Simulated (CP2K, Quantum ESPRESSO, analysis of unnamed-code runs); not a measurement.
**Levels of V_Br (site 1) in BaBr2 (Pnma), rung by rung (CP2K)**

Question: at which Fermi levels does V_Br (site 1) in BaBr2 (Pnma) change its charge, and how much of the answer depends on the basis and the functional? The model is a cell of 72 host atoms with 1 Br taken out.

Calculated with CP2K 2026.2; CP2K Gaussian and plane waves DFT, PBEsol, SR-DZVP basis, GTH potentials; charged supercells in a uniform background, point-charge correction with alignment at far sites; energies and band edges count from a defect-free reference that was run again at each level.

## Step 1: Set-up

The cell holds 71 atoms: 24 Ba and 47 Br. Cell: a = 16.676 Å, b = 15.041 Å, c = 10.043 Å, α = 90.0°, β = 90.0°, γ = 90.0°. It derives from BaBr2 (space group Pnma). Nearest the centre at fractional (0.570, 0.417, 0.570): Ba52 at 3.23 Å, Ba49 at 3.23 Å, Ba40 at 3.23 Å, Ba15 at 3.28 Å, Br11 at 3.71 Å, Br23 at 3.71 Å, Br56 at 3.83 Å, Br6 at 3.84 Å.

Screening for the image-charge correction: ε∞ = (3.82, 3.84, 3.87), ε0 = (11.06, 9.96, 11.15), from a response run on this crystal (DFPT, PBEsol, Quantum ESPRESSO) at that run's own cell.

The cell's shortest repeat is 10.0 Å.

The lattice is that of the generated start and is not relaxed at this level, so the cell is under some stress. The defect cells started from host positions that belonged to a slightly different cell and were relaxed from there (far atoms can keep part of that offset, which is not corrected); the defect-free reference was therefore run again, with its atoms relaxed in this cell from the symmetric sites after random displacements of about 0.02 Å, and all energies, band edges, site potentials and the largest displacements by state count from it. The distances above are those of the first positions.

## Step 2: Band edges

Levels are counted from the valence top, which comes from the defect-free supercell, zone centre alone; the energy of the host comes from the defect-free supercell at the defects' own k-points, so that the host's part of the sampling error cancels.

The reference run again (same program, basis, grids and k-point as the defect cells; input and log not shown here) gives a total energy of -34241.389 eV, 0.326 eV below the mismatched cell, a highest filled level at 2.371 eV and a lowest empty one at 6.775 eV on its own zero.

The gap at this level is 4.40 eV. The plane-wave run of the sampling test gives 4.19 eV with the same functional, on its own k-points and positions; whether basis, potentials, k-points or positions make the difference was not traced.

Test of the sampling: at the zone centre alone the host's energy lies 4 meV an atom above its value on a dense mesh of the primitive cell, both taken in plane waves, close enough for the relaxations.

## Step 3: Relaxing each charge state

Each state starts from the atoms near the defect displaced at random, so that no symmetry of the ideal site is imposed. An odd electron count needs spin polarisation, and the total moment is held fixed to keep the state apart from its neighbours in spin. Basis functions without a nucleus stand at the vacant site, for electrons that may collect there. Charge 0 is shown in full.

defect.inp reads:

```
&GLOBAL
  PROJECT defect
  RUN_TYPE GEO_OPT
  PRINT_LEVEL LOW
&END GLOBAL
&FORCE_EVAL
  METHOD QS
  &DFT
    BASIS_SET_FILE_NAME BASIS_MOLOPT
    POTENTIAL_FILE_NAME GTH_POTENTIALS
    UKS T
    MULTIPLICITY 2
    &MGRID
      CUTOFF 500
      REL_CUTOFF 45
      NGRIDS 5
    &END MGRID
    &QS
      METHOD GPW
      EPS_DEFAULT 1.0E-10
      EXTRAPOLATION USE_PREV_P
    &END QS
    &SCF
      SCF_GUESS ATOMIC
      EPS_SCF 1.0E-5
      MAX_SCF 150
      ADDED_MOS 16 16
      CHOLESKY OFF
      EPS_EIGVAL 1.0E-7
      &DIAGONALIZATION ON
        ALGORITHM STANDARD
      &END DIAGONALIZATION
      &MIXING ON
        METHOD BROYDEN_MIXING
        ALPHA 0.2
        BETA 1.5
        NBUFFER 8
      &END MIXING
      &SMEAR ON
        METHOD FERMI_DIRAC
        ELECTRONIC_TEMPERATURE [K] 116.045
        FIXED_MAGNETIC_MOMENT 1
      &END SMEAR
    &END SCF
    &XC
      &XC_FUNCTIONAL
        &GGA_X_PBE_SOL
        &END GGA_X_PBE_SOL
        &GGA_C_PBE_SOL
        &END GGA_C_PBE_SOL
      &END XC_FUNCTIONAL
    &END XC
    &PRINT
      &KPOINTS ON
      &END KPOINTS
      &MULLIKEN ON
        &EACH
          QS_SCF 0
          GEO_OPT 0
          CELL_OPT 0
          MD 0
        &END EACH
        ADD_LAST NUMERIC
      &END MULLIKEN
      &MO ON
        ENERGIES T
        OCCUPATION_NUMBERS T
        &EACH
          QS_SCF 0
          GEO_OPT 0
          CELL_OPT 0
          MD 0
        &END EACH
        ADD_LAST NUMERIC
      &END MO
      &E_DENSITY_CUBE ON
        STRIDE 2 2 2
        &EACH
          QS_SCF 0
          GEO_OPT 0
          CELL_OPT 0
          MD 0
        &END EACH
        ADD_LAST NUMERIC
      &END E_DENSITY_CUBE
      &V_HARTREE_CUBE ON
        STRIDE 2 2 2
        &EACH
          QS_SCF 0
          GEO_OPT 0
          CELL_OPT 0
          MD 0
        &END EACH
        ADD_LAST NUMERIC
      &END V_HARTREE_CUBE
    &END PRINT
  &END DFT
  &SUBSYS
    &CELL
      A 16.6756332000 0.0000000000 0.0000000000
      B 0.0000000000 15.0409719000 0.0000000000
      C 0.0000000000 0.0000000000 10.0433681000
      PERIODIC XYZ
    &END CELL
    &COORD
      Ba  2.1198171556 1.2998717000 8.8405681472
      Ba  6.2797211556 3.7957237000 1.2022591472
      Ba  6.2523021556 1.2999007000 6.1605631472
      Ba  2.1422271556 3.7824227000 3.8844811472
      Br  0.2585451556 1.2978127000 1.7294951472
      Br  8.1474377795 3.8416692315 8.3070722451
      Br  4.4047251556 1.2908937000 3.3534571472
      Br  3.9826291556 3.7930717000 6.7001861472
      Br  3.0265161556 3.7840947000 0.7831861472
      Br  5.3736161556 1.2992257000 9.2657031472
      Br  7.1544024428 3.7453045521 4.2851394519
      Br  1.2359071556 1.2891577000 5.7348851472
      Ba  2.1205491556 6.2703217000 8.8372231472
      Ba  6.2734211556 8.7676867000 1.2041821472
      Ba  6.2306771596 6.2463939284 6.1405487829
      Ba  2.1375321556 8.7615797000 3.8853901472
      Br  0.2698231556 6.2730417000 1.7289001472
      Br  8.0983560683 8.8086312209 8.3083002206
      Br  4.4150721556 6.2769737000 3.3472121472
      Br  3.9862351556 8.7675027000 6.6882851472
      Br  3.0176861556 8.7633237000 0.7797081472
      Br  5.3719241556 6.2800297000 9.2637851472
      Br  7.1874552903 8.7767955734 4.2677771496
      Br  1.2305381556 6.2719127000 5.7336241472
      Ba  2.1051671556 11.2540987000 8.8439971472
      Ba  6.2797031556 13.7427957000 1.2053501472
      Ba  6.2573831556 11.2628077000 6.1679301472
      Ba  2.1246931556 13.7370787000 3.8763871472
      Br  0.2546731556 11.2610447000 1.7365661472
      Br  8.1250661556 13.7383827000 8.3122591472
      Br  4.4039501556 11.2557997000 3.3530151472
      Br  3.9775101556 13.7452867000 6.6887581472
      Br  3.0240661556 13.7411357000 0.7746601472
      Br  5.3619531556 11.2560047000 9.2688401472
      Br  7.1698231556 13.7441047000 4.3095831472
      Br  1.2202561556 11.2495767000 5.7382671472
      Ba  10.3887211556 1.3008487000 8.8440231472
      Ba  14.5560241556 3.7935347000 1.2131361472
      Ba  14.5519881556 1.2939337000 6.1733421472
      Ba  10.4299861391 3.8296109277 3.8670199030
      Br  8.5422391556 1.3115347000 1.7394221472
      Br  16.4140741556 3.7812417000 8.3081791472
      Br  12.6942151556 1.3023457000 3.3508581472
      Br  12.3119876139 3.7545094793 6.6835574703
      Br  11.3006561556 3.7924277000 0.7747261472
      Br  13.6410421556 1.3107487000 9.2709631472
      Br  15.4618341556 3.7770147000 4.3128641472
      Br  9.5051741556 1.2992637000 5.7373491472
      Ba  10.4150535001 6.2799150410 8.7870058256
      Ba  14.5667351556 8.7604087000 1.1966551472
      Ba  14.5462541556 6.2669277000 6.1578731472
      Ba  10.3991512210 8.7140050410 3.8646145590
      Br  8.5117530178 6.2982960907 1.7635916062
      Br  16.4153291556 8.7530987000 8.3055791472
      Br  12.6921816859 6.2283222095 3.3726755049
      Br  12.2347812663 8.7709324794 6.6606565007
      Br  11.3140271556 8.7622467000 0.7749611472
      Br  13.6542341556 6.2702837000 9.2606101472
      Br  15.4509151556 8.7586897000 4.3010031472
      Ba  10.4055851556 11.2538037000 8.8432501472
      Ba  14.5554131556 13.7507147000 1.1994051472
      Ba  14.5349571556 11.2453567000 6.1536761472
      Ba  10.4254151556 13.7431487000 3.8932141472
      Br  8.5497681556 11.2494417000 1.7350701472
      Br  16.4070791556 13.7561807000 8.3040671472
      Br  12.6804741556 11.2502997000 3.3469481472
      Br  12.2717381556 13.7446167000 6.7064151472
      Br  11.2978561556 13.7481107000 0.7847431472
      Br  13.6624201556 11.2548227000 9.2622111472
      Br  15.4400661556 13.7389477000 4.3082111472
      Br  9.5139321556 11.2503837000 5.7413251472
      Brg 9.5116461556 6.2766617000 5.7290221472
    &END COORD
    &KIND Brg
      ELEMENT Br
      BASIS_SET DZVP-MOLOPT-SR-GTH-q7
      GHOST T
    &END KIND
    &KIND Ba
      BASIS_SET DZVP-MOLOPT-SR-GTH-q10
      POTENTIAL GTH-PBE-q10
    &END KIND
    &KIND Br
      BASIS_SET DZVP-MOLOPT-SR-GTH-q7
      POTENTIAL GTH-PBE-q7
    &END KIND
    &PRINT
      &ATOMIC_COORDINATES ON
      &END ATOMIC_COORDINATES
      &CELL ON
      &END CELL
    &END PRINT
  &END SUBSYS
  &PRINT
    &FORCES ON
    &END FORCES
  &END PRINT
&END FORCE_EVAL
&MOTION
  &GEO_OPT
    OPTIMIZER BFGS
    MAX_ITER 80
    MAX_FORCE [eV*angstrom^-1] 0.04
    RMS_FORCE [eV*angstrom^-1] 0.04
    MAX_DR 5.0E-2
    RMS_DR 3.0E-2
  &END GEO_OPT
  &CONSTRAINT
    &FIXED_ATOMS
      LIST 72
    &END FIXED_ATOMS
  &END CONSTRAINT
  &PRINT
    &TRAJECTORY ON
    &END TRAJECTORY
    &CELL ON
    &END CELL
    &FORCES ON
    &END FORCES
    &RESTART OFF
    &END RESTART
    &RESTART_HISTORY OFF
    &END RESTART_HISTORY
  &END PRINT
&END MOTION
```

The run is started by

```bash
$ OMP_NUM_THREADS=1 cp2k.psmp -i defect.inp -o defect.out
```

Numbers of over 12 decimals in the logs are rounded to 6 here.

Log:

```text
CP2K| version string:                                       CP2K version 2026.2
 CP2K| Input file name                                                defect.inp

[...]
GLOBAL| Basis set file name                                        BASIS_MOLOPT
 GLOBAL| Potential file name                                      GTH_POTENTIALS
[...]
GLOBAL| Project name                                                     defect
 GLOBAL| Run type                                                        GEO_OPT
[...]
GLOBAL| Total number of message passing processes                             1
 GLOBAL| Number of threads for this process                                    1
[...]
CELL| Volume [angstrom^3]:                                          2519.054792
 CELL| Vector a [angstrom]:      16.676     0.000     0.000   |a| =    16.675633
 CELL| Vector b [angstrom]:       0.000    15.041     0.000   |b| =    15.040972
 CELL| Vector c [angstrom]:       0.000     0.000    10.043   |c| =    10.043368
 CELL| Angle (b,c), alpha [degree]:                                    90.000000
 CELL| Angle (a,c), beta  [degree]:                                    90.000000
 CELL| Angle (a,b), gamma [degree]:                                    90.000000
 CELL| Numerically orthorhombic:                                             YES
 CELL| Periodicity                                                           XYZ

[...]
TOTAL NUMBERS AND MAXIMUM NUMBERS

  Total number of            - Atomic kinds:                                   3
                             - Atoms:                                         72
                             - Shell sets:                                    72
                             - Shells:                                       384
                             - Primitive Cartesian functions:                336
                             - Cartesian basis functions:                   1032
                             - Spherical basis functions:                    960

  Maximum angular momentum of- Orbital basis functions:                        2
                             - Local part of the GTH pseudopotential:          2
                             - Non-local part of the GTH pseudopotential:      4

 MODULE QUICKSTEP: ATOMIC COORDINATES IN ANGSTROM

   Atom Kind Element         X             Y             Z       Z(eff)     Mass
[... as in the input ...]

 SCF PARAMETERS         Density guess:                                    ATOMIC
                        --------------------------------------------------------
                        max_scf:                                             150
                        max_scf_history:                                       0
                        max_diis:                                              4
                        --------------------------------------------------------
                        eps_scf:                                        1.00E-05
                        eps_scf_history:                                0.00E+00
                        eps_diis:                                       1.00E-01
                        eps_eigval:                                     1.00E-07
                        --------------------------------------------------------
                        level_shift [a.u.]:                             0.000000
                        added MOs                                        16   16
                        --------------------------------------------------------
                        Mixing method:                            BROYDEN_MIXING
                                                charge density mixing in g-space
                        --------------------------------------------------------
                        Smear method:                                FERMI_DIRAC
                        Electronic temperature [K]:                        116.0
                        Electronic temperature [a.u.]:                  3.67E-04
                        Accuracy threshold:                             1.00E-10
                        Fixed magnetic moment set to:                        1.0
                        --------------------------------------------------------
                        No outer SCF

 BFGS| Use rational function optimization for step estimation:                NO
 BFGS| Use model Hessian for initial guess:                                  YES
 BFGS| Restart Hessian:                                                       NO
 BFGS| Trust radius:                                                       0.472

[...]
***                     STARTING GEOMETRY OPTIMIZATION                      ***
 ***                                   BFGS                                  ***
[...]
Extrapolation method: initial_guess

 Spin 1

 Number of electrons:                                                        285
 Number of occupied orbitals:                                                285
 Number of molecular orbitals:                                               301

 Spin 2

 Number of electrons:                                                        284
 Number of occupied orbitals:                                                284
[...]
***                    GEOMETRY OPTIMIZATION COMPLETED                      ***
[...]
write_final_structure: Optimization converged, writing XYZ file gladly:
  defect-FINAL-1_4.xyz

 write_final_structure: Optimization converged, writing CIF file gladly:
  defect-FINAL-1_4.cif

 write_final_structure: Done!

                    Reevaluating energy at the minimum

 Extrapolation method: previous_p

 Spin 1

 Number of electrons:                                                        285
 Number of occupied orbitals:                                                285
 Number of molecular orbitals:                                               301

 Spin 2

 Number of electrons:                                                        284
 Number of occupied orbitals:                                                284
 Number of molecular orbitals:                                               300

 Number of orbital functions:                                                960
 Number of independent orbital functions:                                    960

 SCF WAVEFUNCTION OPTIMIZATION

  Step     Update method    Convergence         Total energy    Change
  ------------------------------------------------------------------------------
     1 Broy./Diag. 0.20E+00     0.00006741     -1244.8242769806 -1.24E+03
     2 Broy./Diag. 0.20E+00     0.00000375     -1244.8244920583 -2.15E-04

  *** SCF run converged in     2 steps ***

  Electronic density on regular grids:       -568.9999999966        0.0000000034
  Core density on regular grids:              568.9999999154       -0.0000000846
  Total charge density on r-space grids:       -0.0000000812
  Total charge density g-space grids:          -0.0000000812

  Overlap energy of the core charge distribution:               5e-14
  Self energy of the core charge distribution:              -2553.083241
  Core Hamiltonian energy:                                    533.529954
  Hartree energy:                                             985.161482
  Exchange-correlation energy:                               -210.432687
  Electronic entropic energy:                                  -0.000000
  Fermi energy:                                                 0.232420

  Total energy:                                             -1244.824492
  Total energy (extrapolated to T->0):                      -1244.824492

 MO| ALPHA EIGENVALUES AND OCCUPATION NUMBERS
 MO|
 MO|  Index      Eigenvalue [a.u.]        Eigenvalue [eV]             Occupation
 [... lower levels ...]
 MO|    276               0.079747               2.170023               1.000000
 MO|    277               0.080397               2.187703               1.000000
 MO|    278               0.081331               2.213122               1.000000
 MO|    279               0.081413               2.215371               1.000000
 MO|    280               0.082811               2.253392               1.000000
 MO|    281               0.082847               2.254389               1.000000
 MO|    282               0.083421               2.269990               1.000000
 MO|    283               0.083763               2.279308               1.000000
 MO|    284               0.084050               2.287130               1.000000
 MO|    285               0.215363               5.860321               1.000000
[...]
MO| Sum:                                                             285.000000
 MO| E(Fermi):            0.239562 a.u.          6.518806 eV
 MO| Band gap:            0.035662 a.u.          0.970401 eV

 MO| BETA EIGENVALUES AND OCCUPATION NUMBERS
 MO|
 MO|  Index      Eigenvalue [a.u.]        Eigenvalue [eV]             Occupation
 [... lower levels ...]
[...]
MO|    296               0.282514               7.687594               0.000000
 MO|    297               0.283312               7.709323               0.000000
 MO|    298               0.284547               7.742907               0.000000
 MO|    299               0.284609               7.744596               0.000000
 MO|    300               0.285963               7.781455               0.000000
 MO| Sum:                                                             284.000000
 MO| E(Fermi):            0.225278 a.u.          6.130119 eV
 MO| Band gap:            0.152652 a.u.          4.153872 eV

  Integrated spin density:                                          1.0000000000
  Integrated absolute spin density:                                 1.0237456925

 The sum of alpha and beta density is written in Cube    file format to the file:

 defect-ELECTRON_DENSITY-1_4.cube

 The spin density is written in Cube    file format to the file:

 defect-SPIN_DENSITY-1_4.cube

 !-----------------------------------------------------------------------------!
                     Mulliken Population Analysis

 #  Atom  Element  Kind  Atomic population (alpha,beta) Net charge  Spin moment
       1     Ba       1         4.395272     4.391504     1.213223     0.003768
       2     Ba       1         4.390761     4.389200     1.220039     0.001561
       3     Ba       1         4.385525     4.392326     1.222149    -0.006801
       4     Ba       1         4.394564     4.391527     1.213909     0.003037
       5     Br       2         3.803720     3.803458    -0.607178     0.000262
       6     Br       2         3.801788     3.802028    -0.603816    -0.000241
       7     Br       2         3.804156     3.803232    -0.607388     0.000924
       8     Br       2         3.803558     3.803116    -0.606674     0.000442
       9     Br       2         3.803771     3.803699    -0.607470     0.000072
      10     Br       2         3.804457     3.803841    -0.608298     0.000616
[...]
68     Br       2         3.804407     3.804306    -0.608713     0.000100
      69     Br       2         3.804476     3.803964    -0.608441     0.000512
      70     Br       2         3.803878     3.803339    -0.607218     0.000539
      71     Br       2         3.803550     3.804004    -0.607554    -0.000454
      72     Br       3         0.059931    -0.006161    -0.053770     0.066091
 # Total charge and spin      285.000000   284.000000    -0.000000     1.000000

 !-----------------------------------------------------------------------------!

 ENERGY| Total FORCE_EVAL ( QS ) energy [hartree]          -1244.824492
```

It took 30 min on 1 thread of Arm Neoverse V1, shared host; peak memory 7 GiB.

The steps and moves of this run count from the displaced start.

[end of part 1 of 2]

[Logs are printed without paths, hosts, clocks, repeated set-up lines and the standing remarks that a program may print on its own settings, such as how far it seeks lower states.]

[Hosts, paths, dates, database ids (printed as entryN), source tags and the programs' standing remarks are cut or masked in the printed files.]

[For some hosts the program warned that the k-mesh of the response run may be too coarse for force constants and the static dielectric constant; such warnings are not shown here.]

[Charge tables in the logs are Mulliken or Hirshfeld populations, whose sizes and signs can differ; where basis functions stand at a vacancy, SIESTA counts their charge against the missing atom's valence.]

[In relaxation paths of CP2K, step 0 can be the structure after the first move, since the trajectory file begins there, and the last row can be the final structure solved once more.]

[This study's Quantum ESPRESSO runs used version 7.5.]
